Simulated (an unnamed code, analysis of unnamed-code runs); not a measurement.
# AlGaN2 (P3m1), nudged elastic band: V_Al hop (3.1 Å) (q = −3)

Wanted: path and barrier of a jump of Al in AlGaN2 (P3m1) at charge −3. The case: V_Al hop (3.1 Å), in a cell of 72 host atoms with 1 Al taken out.

Main program and level: unnamed code; plane-wave PAW DFT, PBEsol; nudged elastic band between two relaxed defect structures at fixed charge in a uniform background.

## 1. Set-up

The cell holds 71 atoms: 17 Al, 18 Ga and 36 N. Its edges and angles: a = 9.440 Å, b = 9.440 Å, c = 10.193 Å, α = 90.0°, β = 90.0°, γ = 120.0°. It derives from AlGaN2 (space group P3m1). Nearest the centre at fractional (0.500, 0.667, 0.500): N47 at 1.08 Å, Al41 at 1.57 Å, N67 at 2.46 Å, N44 at 2.46 Å, N39 at 2.47 Å, N15 at 2.47 Å, Ga46 at 2.69 Å, Ga42 at 2.72 Å. The cell carries charge −3.

Structure file:

```xyz
71
Lattice="9.4401 0.0000 0.0000 -4.7200 8.1753 0.0000 0.0000 0.0000 10.1926" Properties=species:S:1:pos:R:3 pbc="T T T"
Al    0.0000    0.0000    5.0939
Ga    1.5733    0.9084    2.5339
N     1.5733    0.9084    0.5736
N     0.0000    0.0000    3.1959
Al    0.0000    0.0000   10.1902
Ga    1.5733    0.9084    7.6302
N     1.5733    0.9084    5.6700
N     0.0000    0.0000    8.2923
Al   -1.5733    2.7251    5.0939
Ga    0.0000    3.6335    2.5339
N     0.0000    3.6335    0.5736
N    -1.5733    2.7251    3.1959
Al   -1.5733    2.7251   10.1902
Ga    0.0000    3.6335    7.6302
N     0.0000    3.6335    5.6700
N    -1.5733    2.7251    8.2923
Al   -3.1467    5.4502    5.0939
Ga   -1.5733    6.3586    2.5339
N    -1.5733    6.3586    0.5736
N    -3.1467    5.4502    3.1959
Al   -3.1467    5.4502   10.1902
Ga   -1.5733    6.3586    7.6302
N    -1.5733    6.3586    5.6700
N    -3.1467    5.4502    8.2923
Al    3.1467    0.0000    5.0939
Ga    4.7200    0.9084    2.5339
N     4.7200    0.9084    0.5736
N     3.1467    0.0000    3.1959
Al    3.1467    0.0000   10.1902
Ga    4.7200    0.9084    7.6302
N     4.7200    0.9084    5.6700
N     3.1467    0.0000    8.2923
Al    1.5733    2.7251    5.0939
Ga    3.1467    3.6335    2.5339
N     3.1467    3.6335    0.5736
N     1.5733    2.7251    3.1959
Al    1.5733    2.7251   10.1902
Ga    3.1467    3.6335    7.6302
N     3.1467    3.6335    5.6700
N     1.5733    2.7251    8.2923
Al    0.0000    5.4502    5.0939
Ga    1.5733    6.3586    2.5339
N     1.5733    6.3586    0.5736
N     0.0000    5.4502    3.1959
Al    0.0000    5.4502   10.1902
Ga    1.5733    6.3586    7.6302
N     1.5733    6.3586    5.6700
N     0.0000    5.4502    8.2923
Al    6.2934    0.0000    5.0939
Ga    7.8667    0.9084    2.5339
N     7.8667    0.9084    0.5736
N     6.2934    0.0000    3.1959
Al    6.2934    0.0000   10.1902
Ga    7.8667    0.9084    7.6302
N     7.8667    0.9084    5.6700
N     6.2934    0.0000    8.2923
Al    4.7200    2.7251    5.0939
Ga    6.2934    3.6335    2.5339
N     6.2934    3.6335    0.5736
N     4.7200    2.7251    3.1959
Al    4.7200    2.7251   10.1902
Ga    6.2934    3.6335    7.6302
N     6.2934    3.6335    5.6700
N     4.7200    2.7251    8.2923
Ga    4.7200    6.3586    2.5339
N     4.7200    6.3586    0.5736
N     3.1467    5.4502    3.1959
Al    3.1467    5.4502   10.1902
Ga    4.7200    6.3586    7.6302
N     4.7200    6.3586    5.6700
N     3.1467    5.4502    8.2923
```

The cell's shortest repeat is 9.4 Å.

## 2. Relaxation of the start point, charge −3

The ends come first: from an unrelaxed start the top is counted from too high an energy, and the barrier comes out too low. Small random displacements break the symmetry of the ideal sites, so that the defect can distort if it gains by it. The charge of −3 is set by the electron count, and a uniform background keeps the cell neutral.

Input file qm3.start/input.yaml:

```yaml
crystal:
  lattice:
    - [9.44005648, 0.0, 0.0]
    - [-4.72002824, 8.17532872, 0.0]
    - [0.0, 0.0, 10.19263602]
  atoms:
    - { symbol: Al, position: [0.0, 0.0, 0.49976451] }
    - { symbol: Ga, position: [0.22222222, 0.11111111, 0.24860215] }
    - { symbol: "N", position: [0.22222222, 0.11111111, 0.05627952] }
    - { symbol: "N", position: [0.0, 0.0, 0.31355382] }
    - { symbol: Al, position: [0.0, 0.0, 0.99976451] }
    - { symbol: Ga, position: [0.22222222, 0.11111111, 0.74860215] }
    - { symbol: "N", position: [0.22222222, 0.11111111, 0.55627952] }
    - { symbol: "N", position: [0.0, 0.0, 0.81355382] }
    - { symbol: Al, position: [0.0, 0.33333333, 0.49976451] }
    - { symbol: Ga, position: [0.22222222, 0.44444444, 0.24860215] }
    - { symbol: "N", position: [0.22222222, 0.44444444, 0.05627952] }
    - { symbol: "N", position: [0.0, 0.33333333, 0.31355382] }
    - { symbol: Al, position: [0.0, 0.33333333, 0.99976451] }
    - { symbol: Ga, position: [0.22222222, 0.44444444, 0.74860215] }
    - { symbol: "N", position: [0.22222222, 0.44444444, 0.55627952] }
    - { symbol: "N", position: [0.0, 0.33333333, 0.81355382] }
    - { symbol: Al, position: [0.0, 0.66666667, 0.49976451] }
    - { symbol: Ga, position: [0.22222222, 0.77777778, 0.24860215] }
    - { symbol: "N", position: [0.22222222, 0.77777778, 0.05627952] }
    - { symbol: "N", position: [0.0, 0.66666667, 0.31355382] }
    - { symbol: Al, position: [0.0, 0.66666667, 0.99976451] }
    - { symbol: Ga, position: [0.22222222, 0.77777778, 0.74860215] }
    - { symbol: "N", position: [0.22222222, 0.77777778, 0.55627952] }
    - { symbol: "N", position: [0.0, 0.66666667, 0.81355382] }
    - { symbol: Al, position: [0.33333333, 0.0, 0.49976451] }
    - { symbol: Ga, position: [0.55555556, 0.11111111, 0.24860215] }
    - { symbol: "N", position: [0.55555556, 0.11111111, 0.05627952] }
    - { symbol: "N", position: [0.33333333, 0.0, 0.31355382] }
    - { symbol: Al, position: [0.33333333, 0.0, 0.99976451] }
    - { symbol: Ga, position: [0.55555556, 0.11111111, 0.74860215] }
    - { symbol: "N", position: [0.55555556, 0.11111111, 0.55627952] }
    - { symbol: "N", position: [0.33333333, 0.0, 0.81355382] }
    - { symbol: Al, position: [0.33333333, 0.33333333, 0.49976451] }
    - { symbol: Ga, position: [0.55555556, 0.44444444, 0.24860215] }
    - { symbol: "N", position: [0.55555556, 0.44444444, 0.05627952] }
    - { symbol: "N", position: [0.33333333, 0.33333333, 0.31355382] }
    - { symbol: Al, position: [0.33333333, 0.33333333, 0.99976451] }
    - { symbol: Ga, position: [0.55555556, 0.44444444, 0.74860215] }
    - { symbol: "N", position: [0.55555556, 0.44444444, 0.55627952] }
    - { symbol: "N", position: [0.33333333, 0.33333333, 0.81355382] }
    - { symbol: Al, position: [0.33333333, 0.66666667, 0.49976451] }
    - { symbol: Ga, position: [0.55555556, 0.77777778, 0.24860215] }
    - { symbol: "N", position: [0.55555556, 0.77777778, 0.05627952] }
    - { symbol: "N", position: [0.33333333, 0.66666667, 0.31355382] }
    - { symbol: Al, position: [0.33333333, 0.66666667, 0.99976451] }
    - { symbol: Ga, position: [0.55555556, 0.77777778, 0.74860215] }
    - { symbol: "N", position: [0.55555556, 0.77777778, 0.55627952] }
    - { symbol: "N", position: [0.33333333, 0.66666667, 0.81355382] }
    - { symbol: Al, position: [0.66666667, 0.0, 0.49976451] }
    - { symbol: Ga, position: [0.88888889, 0.11111111, 0.24860215] }
    - { symbol: "N", position: [0.88888889, 0.11111111, 0.05627952] }
    - { symbol: "N", position: [0.66666667, 0.0, 0.31355382] }
    - { symbol: Al, position: [0.66666667, 0.0, 0.99976451] }
    - { symbol: Ga, position: [0.88888889, 0.11111111, 0.74860215] }
    - { symbol: "N", position: [0.88888889, 0.11111111, 0.55627952] }
    - { symbol: "N", position: [0.66666667, 0.0, 0.81355382] }
    - { symbol: Al, position: [0.66666667, 0.33333333, 0.49976451] }
    - { symbol: Ga, position: [0.88888889, 0.44444444, 0.24860215] }
    - { symbol: "N", position: [0.88888889, 0.44444444, 0.05627952] }
    - { symbol: "N", position: [0.66666667, 0.33333333, 0.31355382] }
    - { symbol: Al, position: [0.66666667, 0.33333333, 0.99976451] }
    - { symbol: Ga, position: [0.88888889, 0.44444444, 0.74860215] }
    - { symbol: "N", position: [0.88888889, 0.44444444, 0.55627952] }
    - { symbol: "N", position: [0.66666667, 0.33333333, 0.81355382] }
    - { symbol: Ga, position: [0.88888889, 0.77777778, 0.24860215] }
    - { symbol: "N", position: [0.88888889, 0.77777778, 0.05627952] }
    - { symbol: "N", position: [0.66666667, 0.66666667, 0.31355382] }
    - { symbol: Al, position: [0.66666667, 0.66666667, 0.99976451] }
    - { symbol: Ga, position: [0.88888889, 0.77777778, 0.74860215] }
    - { symbol: "N", position: [0.88888889, 0.77777778, 0.55627952] }
    - { symbol: "N", position: [0.66666667, 0.66666667, 0.81355382] }
total_charge: -3
basis:
  ecutwfc: 420
  xc_grid: 2
hamiltonian:
  xc: pbesol
kpoints:
  mp_grid: { grid: [1, 1, 1], shift: [0.25, 0.25, 0.25] }
scf:
  occupations: { method: fixed }
  max_iter: 120
output:
  forces: true
relax:
  f_tol: 0.02
  max_steps: 70
  random_displacement: { amplitude: 0.03, seed: 4351 }
```

On the command line:

```bash
> dft run input.yaml --threads 4 --pin off --max-ram 14131MiB --backend cpu --events-out ev --progress --plain --runs-dir out
```

Numbers of over 12 decimals in the logs are rounded to 6 here.

What it wrote:

```text
[... repeated set-up lines and file paths are left out, and long positions are rounded to six places ...]
The last accepted step is kept in <dir> (removed where the run ends without a failure and the disk answers)
Engine: dft, aarch64-unknown-linux-gnu
Pseudopotentials: kind: paw
Pseudopotential: Al, paw, valence charge 3, recommended cutoff 420 eV (normal), Al.paw
Pseudopotential: Ga, paw, valence charge 13, recommended cutoff 420 eV (normal), Ga.paw
Pseudopotential: N, paw, valence charge 5, recommended cutoff 420 eV (normal), N.paw
Functional definition: PBEsol
  exchange = pbesol_x
  correlation = pbesol_c
Crystal: 71 atoms, lattice volume = 786.622 Å³
Basis set: ecut = 420 eV, 15335 PW (Γ), exchange–correlation on 128×128×144 points (8 copies of the dense FFT grid, shifted against one another)
Bands: 305, of which v1, the nominal top of the filled ones, is band 234 counted from 1 (233 counted from 0)
Symmetry: 1 space group operations
k-points: 1
Non-local potential: Al, projectors of the file, l = 0: 2, l = 1: 2, l = 2: 1
Non-local potential: Ga, projectors of the file, l = 0: 2, l = 1: 2, l = 2: 3, l = 3: 1
Non-local potential: N, projectors of the file, l = 0: 2, l = 1: 2, l = 2: 1
PAW form: soft (Blöchl's): semilocal exchange-correlation on the pseudo side does not see the compensation charge
PAW frozen core: Al, regenerated for the run's functional, and the local potential with it (the file was generated under x = pbe(κ = 0.804, μ = 0.219515), c = pbe(β = 0.066725))
PAW frozen core: Ga, regenerated for the run's functional, and the local potential with it (the file was generated under x = pbe(κ = 0.804, μ = 0.219515), c = pbe(β = 0.066725))
PAW frozen core: N, regenerated for the run's functional, and the local potential with it (the file was generated under x = pbe(κ = 0.804, μ = 0.219515), c = pbe(β = 0.066725))
PAW one-centre angular grid: Al, 110 points (default); XC on 64 Gauss nodes
PAW one-centre angular grid: Ga, 590 points (default); XC on 64 Gauss nodes
PAW one-centre angular grid: N, 110 points (default); XC on 64 Gauss nodes
Initial density: superposition of atomic densities (neutral atoms scaled as one to the charged cell's electrons: chi_scale 0, normalization atom), corrected by the library's trained network
Initial wavefunctions: pseudopotential atomic-orbital guess
Functional: x = pbesol(κ = 0.804, μ = 0.123457), c = pbesol(β = 0.046)
SCF iter   1: F=—  HF=-89959.110087 eV  |F-HF|=—  |Δ(HF+E_count)|=         —  Δρ=3.31e-2  dr2=8.60e0  ethr=1.77e-3  ⟨swp⟩=5.0  Hψ=1009  notcnv=0  defer=68
preconditioner: auto → Resta (q_TF=auto, 2.502 Å⁻¹)  ε∞=4.6  [insulator: Δε(μ)=3.379 eV  Ē_g=15.039 eV  n_scr=212 (ndim 8)  ℏωp=28.6 eV  f_vac=0.001  ε∞_Penn≈4.6]
SCF iter   2: F=—  HF=-89956.689434 eV  |F-HF|=—  |Δ(HF+E_count)|=    2.42e0  Δρ=1.06e-2  dr2=9.60e-1  ethr=1.77e-3  ⟨swp⟩=2.0  Hψ=517  notcnv=0  defer=68
SCF iter   3: F=—  HF=-89956.317174 eV  |F-HF|=—  |Δ(HF+E_count)|=   3.72e-1  Δρ=4.86e-3  dr2=3.52e-1  ethr=2.05e-4  ⟨swp⟩=2.0  Hψ=516  notcnv=0  defer=68
automatic band count: iteration 3 solves 304 bands in place of 305: the levels show a gap, and the empty bands left out lie too high to hold charge; the band table lists the bands solved (type scf.n_extra_bands for more)
SCF iter   4: F=—  HF=-89956.217503 eV  |F-HF|=—  |Δ(HF+E_count)|=   9.97e-2  Δρ=1.91e-3  dr2=3.85e-2  ethr=7.53e-5  ⟨swp⟩=2.0  Hψ=442  notcnv=0  defer=68
SCF iter   5: F=—  HF=-89956.213729 eV  |F-HF|=—  |Δ(HF+E_count)|=   3.77e-3  Δρ=1.04e-3  dr2=8.23e-3  ethr=8.24e-6  ⟨swp⟩=2.0  Hψ=511  notcnv=0  defer=68
SCF iter   6: F=—  HF=-89956.212616 eV  |F-HF|=—  |Δ(HF+E_count)|=   1.11e-3  Δρ=4.74e-4  dr2=1.99e-3  ethr=1.76e-6  ⟨swp⟩=2.0  Hψ=444  notcnv=0  defer=68
SCF iter   7: F=—  HF=-89956.212089 eV  |F-HF|=—  |Δ(HF+E_count)|=   5.27e-4  Δρ=1.12e-4  dr2=1.12e-4  ethr=4.26e-7  ⟨swp⟩=3.0  Hψ=458  notcnv=0  defer=68
SCF iter   8: F=—  HF=-89956.212168 eV  |F-HF|=—  |Δ(HF+E_count)|=   7.96e-5  Δρ=5.06e-5  dr2=1.93e-5  ethr=2.40e-8  ⟨swp⟩=2.0  Hψ=467  notcnv=0  defer=68
SCF iter   9: F=-89956.212166 eV  HF=-89956.212169 eV  |F-HF|=3.24e-6  |Δ(HF+E_count)|=   7.31e-7  Δρ=2.27e-5  dr2=4.16e-6  ethr=2.14e-9  ⟨swp⟩=4.0  Hψ=888  notcnv=0
SCF 1 converged in 9 iterations: F = -89956.212166 eV  dr2 = 4.16e-6
  greatest PAW one-centre occupation: 0.996 electrons in one spin orbital (limit 2), on the Ga atom at site 64 (counted from 0), in its partial waves of l = 2
relax step   1: F+E_penalty+E_count = -89956.21216574 eV  Δ(F+E_penalty+E_count) = +0.000e0 eV  max|allowed force component| = 2.483e0 eV/Å  Δτ_max = 0.0000 Å  (9 SCF iters, dr2 threshold 1.00e-5 eV, accepted)
[... the SCF cycles and remarks between the steps are left out from here to the last step ...]
relax step   2: F+E_penalty+E_count = -89958.09838793 eV  Δ(F+E_penalty+E_count) = -1.886e0 eV  max|allowed force component| = 1.306e0 eV/Å  Δτ_max = 0.1099 Å  (6 SCF iters, dr2 threshold 1.00e-4 eV, accepted)
relax step   3: F+E_penalty+E_count = -89958.63382473 eV  Δ(F+E_penalty+E_count) = -5.354e-1 eV  max|allowed force component| = 3.427e-1 eV/Å  Δτ_max = 0.2000 Å  (6 SCF iters, dr2 threshold 1.00e-4 eV, accepted)
relax step   4: F+E_penalty+E_count = -89958.62942201 eV  Δ(F+E_penalty+E_count) = +4.403e-3 eV  max|allowed force component| = 7.898e-1 eV/Å  Δτ_max = 0.0598 Å  (6 SCF iters, dr2 threshold 8.09e-6 eV, rejected (line search))
relax step   5: F+E_penalty+E_count = -89958.69427764 eV  Δ(F+E_penalty+E_count) = -6.045e-2 eV  max|allowed force component| = 1.872e-1 eV/Å  Δτ_max = 0.0292 Å  (8 SCF iters, accepted)
relax step   6: F+E_penalty+E_count = -89958.72490887 eV  Δ(F+E_penalty+E_count) = -3.063e-2 eV  max|allowed force component| = 2.743e-2 eV/Å  Δτ_max = 0.0562 Å  (6 SCF iters, dr2 threshold 2.41e-6 eV, accepted)
relax step   7: F+E_penalty+E_count = -89958.71083863 eV  Δ(F+E_penalty+E_count) = +1.407e-2 eV  max|allowed force component| = 1.452e-1 eV/Å  Δτ_max = 0.0393 Å  (7 SCF iters, rejected (line search))
SCF iter   1: F=—  HF=-89958.730054 eV  |F-HF|=—  |Δ(HF+E_count)|=         —  Δρ=1.60e-3  dr2=1.34e-2  ethr=2.83e-5  ⟨swp⟩=3.0  Hψ=563  notcnv=0  defer=68
automatic band count: iteration 1 solves 304 bands in place of 305: the levels show a gap, and the empty bands left out lie too high to hold charge; the band table lists the bands solved (type scf.n_extra_bands for more)
SCF iter   2: F=—  HF=-89958.727015 eV  |F-HF|=—  |Δ(HF+E_count)|=   3.04e-3  Δρ=8.51e-4  dr2=4.02e-3  ethr=2.86e-6  ⟨swp⟩=2.0  Hψ=325  notcnv=0  defer=68
SCF iter   3: F=—  HF=-89958.726010 eV  |F-HF|=—  |Δ(HF+E_count)|=   1.00e-3  Δρ=3.19e-4  dr2=8.20e-4  ethr=8.59e-7  ⟨swp⟩=2.0  Hψ=454  notcnv=0  defer=67
SCF iter   4: F=—  HF=-89958.725846 eV  |F-HF|=—  |Δ(HF+E_count)|=   1.65e-4  Δρ=6.31e-5  dr2=2.04e-5  ethr=1.75e-7  ⟨swp⟩=2.0  Hψ=454  notcnv=0  defer=66
SCF iter   5: F=—  HF=-89958.725572 eV  |F-HF|=—  |Δ(HF+E_count)|=   2.74e-4  Δρ=2.46e-5  dr2=4.30e-6  ethr=4.37e-9  ⟨swp⟩=2.0  Hψ=472  notcnv=0  defer=66
SCF iter   6: F=—  HF=-89958.725571 eV  |F-HF|=—  |Δ(HF+E_count)|=   8.68e-7  Δρ=6.58e-6  dr2=2.75e-7  ethr=9.18e-10  ⟨swp⟩=2.0  Hψ=454  notcnv=0  defer=66
SCF iter   7: F=-89958.725571 eV  HF=-89958.725571 eV  |F-HF|=2.41e-8  |Δ(HF+E_count)|=   1.27e-7  Δρ=2.29e-6  dr2=4.18e-8  ethr=2.14e-11  ⟨swp⟩=4.0  Hψ=1003  notcnv=0
SCF 8 converged in 7 iterations: F = -89958.725571 eV  dr2 = 4.18e-8
relax step   8: F+E_penalty+E_count = -89958.72557133 eV  Δ(F+E_penalty+E_count) = -6.625e-4 eV  max|allowed force component| = 4.653e-3 eV/Å  Δτ_max = 0.0064 Å  (7 SCF iters, accepted)
SCF converged after 7 iterations
Free energy (F): -89958.725571 eV
Harris-Foulkes:  -89958.725571 eV  (|F-HF|=2.41e-8)
Internal energy: -89958.725571 eV  (E = F + TS)
E sigma→0 (E₀):  -89958.725571 eV
Fermi energy:    9.221125 eV
--- Per-component energies (eV) ---
  E_band       = -144.050256
  E_kinetic    = 7308.722658
  E_local      = -46503.114052  (includes V_loc(G=0)·N_el)
  E_nonlocal   = 9561.354015
  E_hartree    = 21059.695953
  E_xc         = -4099.477765
  E_vxc        = -4350.748736  (∫ρ·V_xc dr)
  E_paw        = -47311.120992  (= ΣΔE_a)
  E_vpaw       = -8279.657975  (= ΣTr[D̂ρ^β])
  E_aug_tail   = 0.002177  (compensation charges beyond the density's cutoff)
  E_ewald      = -29991.658088
  E_core_change = 16.870522  (= ΣΔE_core)
  E_smearing   = -0.000000  (= −TS)
  E_closure    = 0.000000  (closes the sum)
  E_deformation_potential = -51.899062  (in the stress; not in F)
  Σ components = -89958.725571   (vs F -89958.725571, Δ=0.00e0)
--- Forces (eV/Å), atoms counted from 1 ---
  atom   1  Al     0.00022138     0.00021209     0.00019317
  atom   2  Ga    -0.00029370    -0.00096589     0.00034094
  [... 12 atoms left out ...]
  atom  15  N      0.00020854     0.00022257     0.00038044
  [... 17 atoms left out ...]
  atom  33  Al    -0.00137144    -0.00048939     0.00008266
  [... 5 atoms left out ...]
  atom  39  N     -0.00123506     0.00091025     0.00125545
  [... 1 atom left out ...]
  atom  41  Al    -0.00061679     0.00187839     0.00110695
  atom  42  Ga     0.00257080    -0.00063682     0.00344347
  [... 1 atom left out ...]
  atom  44  N      0.00062309    -0.00039011    -0.00219273
  [... 1 atom left out ...]
  atom  46  Ga    -0.00280559     0.00212649     0.00313781
  atom  47  N      0.00026617     0.00082890    -0.00465385
  [... 1 atom left out ...]
  atom  49  Al    -0.00136444    -0.00203426     0.00119327
  [... 17 atoms left out ...]
  atom  67  N     -0.00066210     0.00181852    -0.00276487
  [... 4 atoms left out ...]
  max |Σ_I F_I| component: 2.97e-4 eV/Å
--- Relaxed structure (8 steps of the walk, 6 accepted, 0 SCFs on fresh bases) ---
  F+E_penalty+E_count = -89958.72557133 eV   max|allowed force component| = 4.653e-3 eV/Å
  atoms:
    - { symbol: Al, position: [-0.003717, -0.006107, 0.501313] }
    - { symbol: Ga, position: [0.221201, 0.110746, 0.249721] }
    [... 12 atoms left out ...]
    - { symbol: N, position: [0.220658, 0.443043, 0.555856] }
    [... 17 atoms left out ...]
    - { symbol: Al, position: [0.338093, 0.335691, 0.501315] }
    [... 5 atoms left out ...]
    - { symbol: N, position: [0.544017, 0.421457, 0.562305] }
    [... 1 atom left out ...]
    - { symbol: Al, position: [0.338303, 0.668299, 0.501436] }
    - { symbol: Ga, position: [0.556128, 0.775837, 0.252045] }
    [... 1 atom left out ...]
    - { symbol: N, position: [0.331542, 0.665792, 0.313282] }
    [... 1 atom left out ...]
    - { symbol: Ga, position: [0.556259, 0.775742, 0.743146] }
    - { symbol: N, position: [0.544743, 0.787273, 0.562199] }
    [... 1 atom left out ...]
    - { symbol: Al, position: [0.663696, -0.006284, 0.501428] }
    [... 17 atoms left out ...]
    - { symbol: N, position: [0.665854, 0.666148, 0.290024] }
    [... 4 atoms left out ...]
```

It took 92 s on 4 threads of Arm Neoverse V1, shared host; peak memory 1.4 GiB.

Relaxation path:

```csv
step,energy less that of the first step (eV),largest force component (eV/Å)
1,0.0000,2.4827
2,-1.8862,1.3055
3,-2.4217,0.3427
4,-2.4173,0.7898
5,-2.4821,0.1872
6,-2.5127,0.0274
7,-2.4987,0.1452
8,-2.5134,0.0047
```

Relaxation steps 4, 7 were tried and not accepted.

The atoms that moved most (Å, from the sites as typed, ahead of the random displacement, the mean shift of all atoms taken out):

| atom | dx | dy | dz | length |
| --- | --- | --- | --- | --- |
| N67 | -0.003 | 0.002 | -0.238 | 0.238 |
| N70 | 0.159 | 0.089 | 0.063 | 0.193 |
| N39 | 0.002 | -0.182 | 0.063 | 0.193 |
| N47 | -0.144 | 0.083 | 0.062 | 0.178 |
| Al68 | 0.001 | 0.000 | 0.072 | 0.072 |
| Ga38 | -0.002 | 0.028 | -0.055 | 0.062 |
| Ga69 | -0.026 | -0.013 | -0.055 | 0.062 |
| Ga46 | 0.019 | -0.011 | -0.054 | 0.058 |

Neighbours of Al41 at the end:

```
atom  distance (Å)
 N47         1.804
 N23         1.909
 N44         1.919
 N15         1.924
Ga46         3.041
Al49         3.072
Ga22         3.091
Ga42         3.104
Ga14         3.105
Al33         3.139
Al25         3.152
Ga10         3.154
Ga18         3.159
```

Read from the output:

```
free energy                                                                                       : -89958.7256 eV
r.m.s. move of the farther half of the atoms                                                      : 0.02353 Å
largest move from the ideal geometry of this structure, a common shift of the far atoms taken out : 0.2399 Å
```

The relaxation gained 2.513 eV and ended with a largest force component of 0.0047 eV/Å.

(Continued in part 2 of 5.)

[Logs are printed without paths, hosts, clocks, repeated set-up lines and the standing remarks that a program may print on its own settings, such as how far it seeks lower states.]

[Hosts, paths, dates, database ids (printed as entryN), source tags and the programs' standing remarks are cut or masked in the printed files.]
